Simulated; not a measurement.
# BaLiF3 with a F vacancy: unfolded bands, part 2 of 3

Aim: the bands of BaLiF3 with a F vacancy unfolded onto the small cell's zone, to see what the defect does to them. Spin–orbit coupling is left out of the bands throughout.

DFT, LDA, plane-wave PAW, default files, scalar-relativistic.

So far, gap on the path (eV): step 2 (the host crystal) 6.57.

### 4. Effective bands

The supercell folds the bands of 4 small cells together. Projecting each state on the small cell's wave vectors undoes that and gives the initial-state part of what angle-resolved photoemission maps, without matrix elements.

input.yaml

```yaml
crystal:
  lattice:
    - [3.98858164, -3.98858164, -3.98858164]
    - [-3.98858164, 3.98858164, -3.98858164]
    - [3.98858164, 3.98858164, 3.98858164]
  atoms:
    - { symbol: Ba, position: [0.4999999956, 0.5018953457, -0.0018953561], spin: 0.3 }
    - { symbol: Ba, position: [-0.0037906932, -0.0018953132, -0.0018953132], spin: 0.3 }
    - { symbol: Ba, position: [0.0037907595, 0.5018953405, 0.5018953405] }
    - { symbol: Ba, position: [0.4999999956, -0.0018953561, 0.5018953457], spin: 0.3 }
    - { symbol: F, position: [-1.82e-08, 0.7499999972, 0.2499999847] }
    - { symbol: F, position: [-1.82e-08, 0.2499999847, 0.7499999972] }
    - { symbol: F, position: [0.5000000249, 0.7500000192, 0.7500000192] }
    - { symbol: F, position: [0.7494065067, 0.751510085, 0.5021036319] }
    - { symbol: F, position: [0.250593557, 0.2526971458, 0.5021036482], spin: 0.3 }
    - { symbol: F, position: [0.2505934984, 0.7484898903, -0.002103639], spin: 0.3 }
    - { symbol: F, position: [0.749406461, 0.2473028726, -0.0021036243], spin: 0.3 }
    - { symbol: F, position: [0.250593557, 0.5021036482, 0.2526971458], spin: 0.3 }
    - { symbol: F, position: [0.749406461, -0.0021036243, 0.2473028726], spin: 0.3 }
    - { symbol: F, position: [0.7494065067, 0.5021036319, 0.751510085] }
    - { symbol: F, position: [0.2505934984, -0.002103639, 0.7484898903], spin: 0.3 }
    - { symbol: Li, position: [0.4999999751, 0.5099671856, 0.5099671856], spin: 0.3 }
    - { symbol: Li, position: [-2.71e-08, -3.93e-08, 0.5000000082] }
    - { symbol: Li, position: [-2.71e-08, 0.5000000082, -3.93e-08] }
    - { symbol: Li, position: [0.4999999867, -0.0099671829, -0.0099671829], spin: 0.3 }
magnetization:
  spin_polarized: true
kpoints:
  mp_grid: { grid: [4, 4, 4] }
scf:
  occupations: { method: fermi_dirac, width: 0.02 }
  n_extra_bands: 15
hamiltonian:
  xc: lda
  pseudopotentials: { kind: paw }
output:
  forces: true
  stress: true
  dos:
    projected:
      site_lists:
        Ba1: [0, 1, 2, 3]
        F5: [4, 5]
        F7: [6]
        F8: [7, 8, 9, 10, 11, 12, 13, 14]
        Li16: [15, 18]
        Li17: [16, 17]
    de: 0.05
    e_range: [-30, 12]
    method: { smearing: { sigma: 0.1, scheme: gaussian } }
  eigenstates:
    kpoints:
      - [0.0, 0.0, 0.0]
      - [-0.08333333, 0.08333333, 0.08333333]
      - [-0.16666667, 0.16666667, 0.16666667]
      - [-0.25, 0.25, 0.25]
      - [-0.33333333, 0.33333333, 0.33333333]
      - [-0.41666667, 0.41666667, 0.41666667]
      # [... 32 more points ...]
      - [-0.16666667, -0.16666667, 0.16666667]
      - [-0.08333333, -0.08333333, 0.08333333]
    e_range: [-12.0, 8.0]
    unfold: { supercell_matrix: [[1, -1, -1], [-1, 1, -1], [1, 1, 1]] }
  write_density: true
  write_potential: true
  elf: true
  volumetric_format: npy
```

Run with:

```sh
> dft run input.yaml --threads 4 --pin off --max-ram 10240MiB --backend cpu --events-out ev --progress --plain --runs-dir out
```

Wall time 3.6 min (4 threads of Arm Neoverse N1, shared host); peak memory 1.4 GiB.

This step gave:

| Item | Value |
| --- | --- |
| pressure | -4.920 GPa |
| zero of energy | Fermi level |
| share of occupied states in no projected shell | 0.0127 of the occupied states in the window |
| DOS at the Fermi level | 0.4255 states/eV/cell |

A(k,E), total, spin up over k along the path and E. Zero: Fermi level.

Ten even steps from '_' (0.0 eV⁻¹) to '@' (5.5 eV⁻¹), each cell a mean:
```
__________..--..__::::..______..::--______..++::______::..__
....____..::::----..::..........----==....==::::....::--::--
____::::::..______....::______::..__..==--______::----..____
::--..________________::::..--..____________________________
::..____________________..::..______________________________
________________________________________..__________..______
____________________________________________________________
____________________________________________________________
____________________________________________________________
____________________________________________________________
____________________________________________________________
____________________________________________________________
____________________________________________________________
==::..________........::--==--::....::--::..______::::......
++********##########******++**++++##@@@@@@@@%%##**%%@@@@%%##
--==++++++++++++**++****==--==##@@##++====++**++++====++****
++++**++++****++==++====++++++--......____..--++++::__..--==
______....__________..________..........................____
____________________________________________________________
____________________________________________________________
____________________________________________________________
____________________________________________________________
```
Columns: k along the path (Å⁻¹) from 0 to 5.96 (not evenly spaced); rows upwards: E (eV) from -11.7 to 3.61.

A(k,E), total, spin dn over k along the path and E. Zero: Fermi level.

Values in eV⁻¹, 12 rows by 16 columns, each cell a mean:
```
0.5 0.4 0.6 1.4 1.3 1.3 0.6 0.5 1.3 1.9 0.4 1.6 1.4 0.4 1.1 1.5
0.7 1.1 0.8 0.2 0.1 0.6 0.9 0.7 1.0 0.3 1.4 0.5 0.3 1.1 0.8 0.1
1.2 0.3 0.2 0.1 0.1 0.2 0.9 1.2 0.3 0.3 0.4 0.3 0.2 0.3 0.3 0.1
0.1 0.0 0.0 0.0 0.0 0.0 0.0 0.1 0.0 0.0 0.0 0.0 0.0 0.0 0.0 0.0
0.0 0.0 0.0 0.0 0.0 0.0 0.0 0.0 0.0 0.0 0.0 0.0 0.0 0.0 0.0 0.0
0.0 0.0 0.0 0.0 0.0 0.0 0.0 0.0 0.0 0.0 0.0 0.0 0.0 0.0 0.0 0.0
0.1 0.1 0.0 0.0 0.1 0.1 0.1 0.1 0.1 0.1 0.1 0.1 0.0 0.1 0.1 0.1
2.1 1.8 1.7 1.7 2.0 1.6 2.1 2.2 1.8 2.4 3.3 2.7 1.9 2.4 3.0 2.4
3.1 2.9 2.9 3.3 3.2 3.5 3.2 3.2 3.5 2.9 2.2 2.7 3.3 2.5 2.5 2.8
0.9 1.5 1.5 1.3 1.1 1.0 1.0 0.9 0.8 0.8 0.7 0.7 1.1 1.1 0.7 1.0
0.0 0.0 0.0 0.0 0.0 0.0 0.0 0.0 0.0 0.0 0.0 0.0 0.0 0.0 0.0 0.0
0.0 0.0 0.0 0.0 0.0 0.0 0.0 0.0 0.0 0.0 0.0 0.0 0.0 0.0 0.0 0.0
```
Columns: k along the path (Å⁻¹) from 0 to 5.96 (not evenly spaced); rows upwards: E (eV) from -11.7 to 3.61.

Peaks of A(k,E) at the labelled points: for each region the eleven nearest the zero at most, each over 6 % of that point's highest, less those above the energy where the solved bands run out; weight and spread sum the levels within three half widths or 0.3 eV, so near peaks share levels. Peaks of the spectral function:

```tsv
point	weight on	E (eV)	A (1/eV)	weight near the peak	rms spread of levels (eV)
Γ	total	-6.82	11.94	4.53	0.064
Γ	total	-6.74	12.65	4.53	0.064
Γ	total	-6.04	19.42	5.324	0.055
Γ	total	-0.62	2.394	0.577	0
Γ	total	0.08	3.206	0.75	0
Γ	total	0.66	5.907	1.993	0.054
Γ	total	0.72	6.062	2.878	0.136
Γ	total	0.96	4.825	2.7	0.163
Γ	total	1.12	4.197	1.704	0.087
Γ	total	2.48	3.043	0.952	0.048
X	total	-8.2	16.19	4.367	0.071
X	total	-7.9	3.512	0.614	0.091
X	total	-7.54	8.484	4.52	0.13
X	total	-7.3	10.6	4.615	0.137
X	total	-6.84	9.536	2.859	0.135
X	total	-6.46	17.76	5.163	0.069
X	total	-0.38	1.121	0.273	0
X	total	2.16	6.363	3.271	0.138
X	total	2.4	5.461	2.294	0.113
M	total	-8.2	7.771	3.278	0.118
M	total	-7.96	6.751	3.578	0.132
M	total	-7.38	14.46	5.324	0.095
M	total	-6.6	16.74	6.266	0.149
M	total	-6.32	8.638	6.868	0.185
M	total	2.58	6.433	2.813	0.149
M	total	2.86	6.585	3.317	0.151
R	total	-8.62	6.781	1.686	0.006
R	total	-7.24	3.353	0.673	0.068
R	total	-6.86	16.94	4.885	0.049
R	total	-6.22	24.91	8.76	0.069
R	total	-0.38	1.972	0.483	0
R	total	0.46	2.311	0.567	0
R	total	2.08	14.57	4.368	0.088
R	total	2.38	3.605	2.714	0.132
```

The DOS has structure finer than the step of the table below, so its rows give means over 1 eV, whole bins alone (the curve runs from -30.0 to 3.42 eV). Peaks (eV: height): total -25.0: 47.4, -14.3: 36.0, -7.0: 42.1, -6.4: 42.4; F 2p -7.0: 39.8, -6.4: 41.5; Li 2p* -0.2: 1.63, 2.0: 5.10, 2.5: 10.9; Ba 6p -7.1: 1.29; Ba 6s -25.3: 1.40, 2.5: 1.89, 2.9: 1.91, 3.3: 2.07.

* holds the states left over by the projection beside any projected weight of its own. The DOS by E, zero at the Fermi level; means over each step; 7 of 9 lines; values in states/eV/cell:

```tsv
E (eV)	total	F 2p	Li 2p*	Ba 6p	Ba 6s	Li 2s	F 2s
-29	8.00	0.0603	0	0	0.148	0.313	0.0678
-28	0	0	0	0	0	0	0
-27	0	0	0	0	0	0	0
-26	0.151	9.0e-5	0	0	0.00793	0.0107	0.131
-25	21.8	0.0185	0	0	0.534	0.532	20.6
-24	5.6e-4	0	0	0	0	0	5.6e-4
-23	0	0	0	0	0	0	0
-22	0	0	0	0	0	0	0
-21	0	0	0	0	0	0	0
-20	0	0	0	0	0	0	0
-19	0	0	0	0	0	0	0
-18	0	0	0	0	0	0	0
-17	0	0	0	0	0	0	0
-16	0	0	0	0	0	0	0
-15	5.04	0.348	0	0	0.00684	0.0155	0.0384
-14	19.0	0.703	0	0	0.0635	0.0825	0.167
-13	0	0	0	0	0	0	0
-12	0	0	0	0	0	0	0
-11	0	0	0	0	0	0	0
-10	0	0	0	0	0	0	0
-9	0.663	0.609	0.00759	0.00124	0.00428	0.0400	0.00123
-8	17.5	16.2	0.364	0.228	0.357	0.272	0.0378
-7	31.7	30.2	0.576	0.715	0.160	0.100	0.0381
-6	16.1	15.8	0.134	0.157	0.0238	0.0104	0.00686
-5	0	0	0	0	0	0	0
-4	0	0	0	0	0	0	0
-3	0	0	0	0	0	0	0
-2	0	0	0	0	0	0	0
-1	0.0368	0.00151	0.0184	2.4e-4	0.00721	0.00768	0.00176
0	1.17	0.0607	0.567	0.0170	0.246	0.241	0.0358
1	1.94	0.0540	1.41	0.0124	0.248	0.180	0.0330
2	6.10	0.146	5.08	0.00946	0.595	0.209	0.0602
```

Sums over each group's atoms; a table of it gives point samples, which can step over narrow peaks. The DOS of the group by E, zero at the Fermi level; 7 of 12 lines; values in states/eV:

```tsv
E (eV)	F8: F 2p	F5: F 2p	F7: F 2p	Ba1: Ba 6p	Ba1: Ba 6s	Li16: Li 2s	Li17: Li 2s
-16	0	0	0	0	0	0	0
-14	0.446	0.101	0.0664	0	0.0959	0.0330	0.0325
-12	0	0	0	0	0	0	0
-10	0	0	0	0	0	0	0
-8	11.8	3.40	1.46	0.243	0.338	0.109	0.131
-6	7.51	2.16	0.695	0.141	0.00552	7.5e-4	8.1e-4
-4	0	0	0	0	0	0	0
-2	0	0	0	0	0	0	0
0	0.0480	0.00194	0.00766	0.0179	0.226	0.206	0.0127
2	0.0786	0.0190	0.0144	0.00738	0.411	0.0526	0.0152
```

Simulated valence spectra by photon energy, shown to 13 eV, since a deeper line would dwarf them at some energies; the 100 % can be that line's tail at the edge; this run's widths, added to any smearing of the DOS itself: Gaussian 0.15 eV, Lorentzian 0.1 eV plus 0.08 an eV of depth. Intensity against binding energy, zero at the Fermi level; values in % of the maximum within 13 eV:

```tsv
binding energy (eV)	21.2 eV	60 eV	600 eV	1486.7 eV	8047.8 eV
-1.0	0.414	0.436	0.938	1.80	1.39
-0.5	0.490	0.502	1.05	1.98	1.53
0.0	1.16	0.838	2.17	4.16	3.46
0.5	1.10	0.861	2.15	4.03	3.17
1.0	0.752	0.768	1.41	2.46	1.83
1.5	0.871	0.900	1.55	2.59	1.88
2.0	1.05	1.08	1.76	2.82	2.00
2.5	1.30	1.34	2.05	3.12	2.15
3.0	1.66	1.70	2.45	3.51	2.33
3.5	2.19	2.24	3.03	4.03	2.53
4.0	3.05	3.10	3.94	4.77	2.78
4.5	4.57	4.62	5.50	5.96	3.09
5.0	7.72	7.77	8.68	8.19	3.51
5.5	16.5	16.6	17.4	13.9	4.24
6.0	53.4	53.5	53.7	37.0	6.27
6.5	97.1	97.2	96.9	64.8	9.15
7.0	98.2	98.1	98.3	66.9	10.7
7.5	73.3	73.3	74.3	52.8	11.0
8.0	54.1	54.0	55.5	41.5	10.6
8.5	30.5	30.3	32.2	27.0	9.44
9.0	12.2	12.2	14.5	16.5	9.17
9.5	6.15	6.26	9.03	14.2	10.3
10.0	3.79	3.95	7.27	14.9	12.3
10.5	2.61	2.81	6.89	17.2	15.3
11.0	1.91	2.17	7.35	21.2	19.7
11.5	-	1.81	8.67	27.9	26.7
12.0	-	1.64	11.3	39.3	38.4
12.5	-	1.67	16.5	60.8	60.2
```

Maxima picked by a test of local sharpness, so broad peaks and shoulders can be missing; peaks within 0.45 eV of a curve's cut are left out. Valence peaks, by row:

```tsv
photon energy (eV)	binding energy (eV)	height (% of the maximum within 13 eV)	main shell	its share (%)
21.2	6.85	100	F 2p	99.53
60	25.05	10.09	F 2s	97.6
60	14.3	5.879	Ba 5p	55.11
60	6.85	100	F 2p	99.84
600	28.9	37.82	Ba 5s	66.69
600	25.05	164.4	F 2s	98.02
600	14.25	113.7	Ba 5p	94.2
600	6.85	100	F 2p	97.24
600	0.2	4.063	F 2s	48.38
1487	29	118.9	Ba 5s	80.6
1487	25.05	313.9	F 2s	96.18
1487	14.25	453.5	Ba 5p	97.82
1487	6.9	67.72	F 2p	87.91
1487	0.2	7.932	F 2s	46.43
8048	29.05	183.7	Ba 5s	94.77
8048	25.1	135.5	F 2s	85.64
8048	14.25	458.3	Ba 5p	99.02
8048	0.2	6.847	Ba 6s	58.06
```

Shapes are the site's partial DOS without matrix elements, which overweights lines from ligand s bands. Intensity against emission energy less the core level's binding energy, zero at the Fermi level; read off at these points; values in % of the unpolarised maximum:

```tsv
emission energy less the core level's binding energy (eV)	F K	F K, E along x	F K, E along y	F K, E along z
-29.0	0.135	0.132	0.139	0.132
-28.0	0.119	0.117	0.121	0.117
-27.0	0.110	0.109	0.111	0.109
-26.0	0.119	0.119	0.120	0.119
-25.0	0.136	0.136	0.135	0.136
-24.0	0.138	0.138	0.138	0.138
-23.0	0.148	0.148	0.148	0.148
-22.0	0.166	0.166	0.167	0.166
-21.0	0.192	0.191	0.193	0.191
-20.0	0.226	0.225	0.228	0.225
-19.0	0.274	0.273	0.277	0.273
-18.0	0.345	0.343	0.349	0.343
-17.0	0.466	0.461	0.474	0.461
-16.0	0.738	0.726	0.761	0.726
-15.0	1.69	1.64	1.78	1.64
-14.0	2.21	2.16	2.31	2.16
-13.0	1.39	1.37	1.41	1.37
-12.0	1.58	1.58	1.58	1.58
-11.0	2.40	2.41	2.39	2.41
-10.0	4.64	4.67	4.58	4.67
-9.0	14.4	14.5	14.1	14.5
-8.0	55.4	57.0	52.2	57.0
-7.0	97.6	94.5	104	94.5
-6.9	99.3	96.2	106	96.2
-6.8	99.9	97.0	106	97.0
-6.7	99.5	97.2	104	97.2
-6.0	56.4	57.9	53.4	57.9
-5.0	9.52	9.63	9.31	9.63
-4.0	3.76	3.78	3.73	3.78
-3.0	2.05	2.05	2.04	2.05
-2.0	1.29	1.30	1.29	1.30
-1.0	0.909	0.908	0.911	0.908
0.0	0.857	0.828	0.903	0.828
1.0	0.506	0.505	0.507	0.505
```

Window up to 3.4 eV. Shell moments, by row:

```tsv
element	shell	occupied states an atom	centre of occupied part (eV)	rms width of occupied part (eV)	centre up to the window's top (eV)	rms width up to the window's top (eV)
Ba	5s	1.852	-29.07	0.09931	-29.07	0.09931
Ba	6s	0.3805	-15.21	10.33	-4.303	10.79
Ba	5p	5.666	-14.33	0.7876	-14.33	0.7876
Ba	6p	0.2792	-6.987	0.9565	-6.305	2.648
F	2s	1.922	-24.87	1.813	-24.37	4.076
F	2p	5.814	-7.205	1.372	-7.126	1.623
Li	2s	0.3973	-17.37	10.6	-7.185	12.49
Li	2p*	0.3846	-5.169	3.244	1.808	2.529
```

Shapes are the site's partial DOS without matrix elements, which overweights lines from ligand s bands. Emission peaks, by row:

```tsv
line	energy (eV)	height (%)
F K	-6.8	100
F K, E along x	-6.7	97.28
F K, E along y	-6.85	106
F K, E along z	-6.7	97.28
```

[end of part 2 of 3]

[Logs are printed without paths, hosts, clocks, repeated set-up lines and the standing remarks that a program may print on its own settings, such as how far it seeks lower states.]

[Hosts, paths, dates, database ids (printed as entryN), source tags and the programs' standing remarks are cut or masked in the printed files.]

[Maps of the electrostatic potential energy from the program leave out the sawtooth potential of an applied field or a dipole correction, so their vacuum need not be flat; work functions include it.]
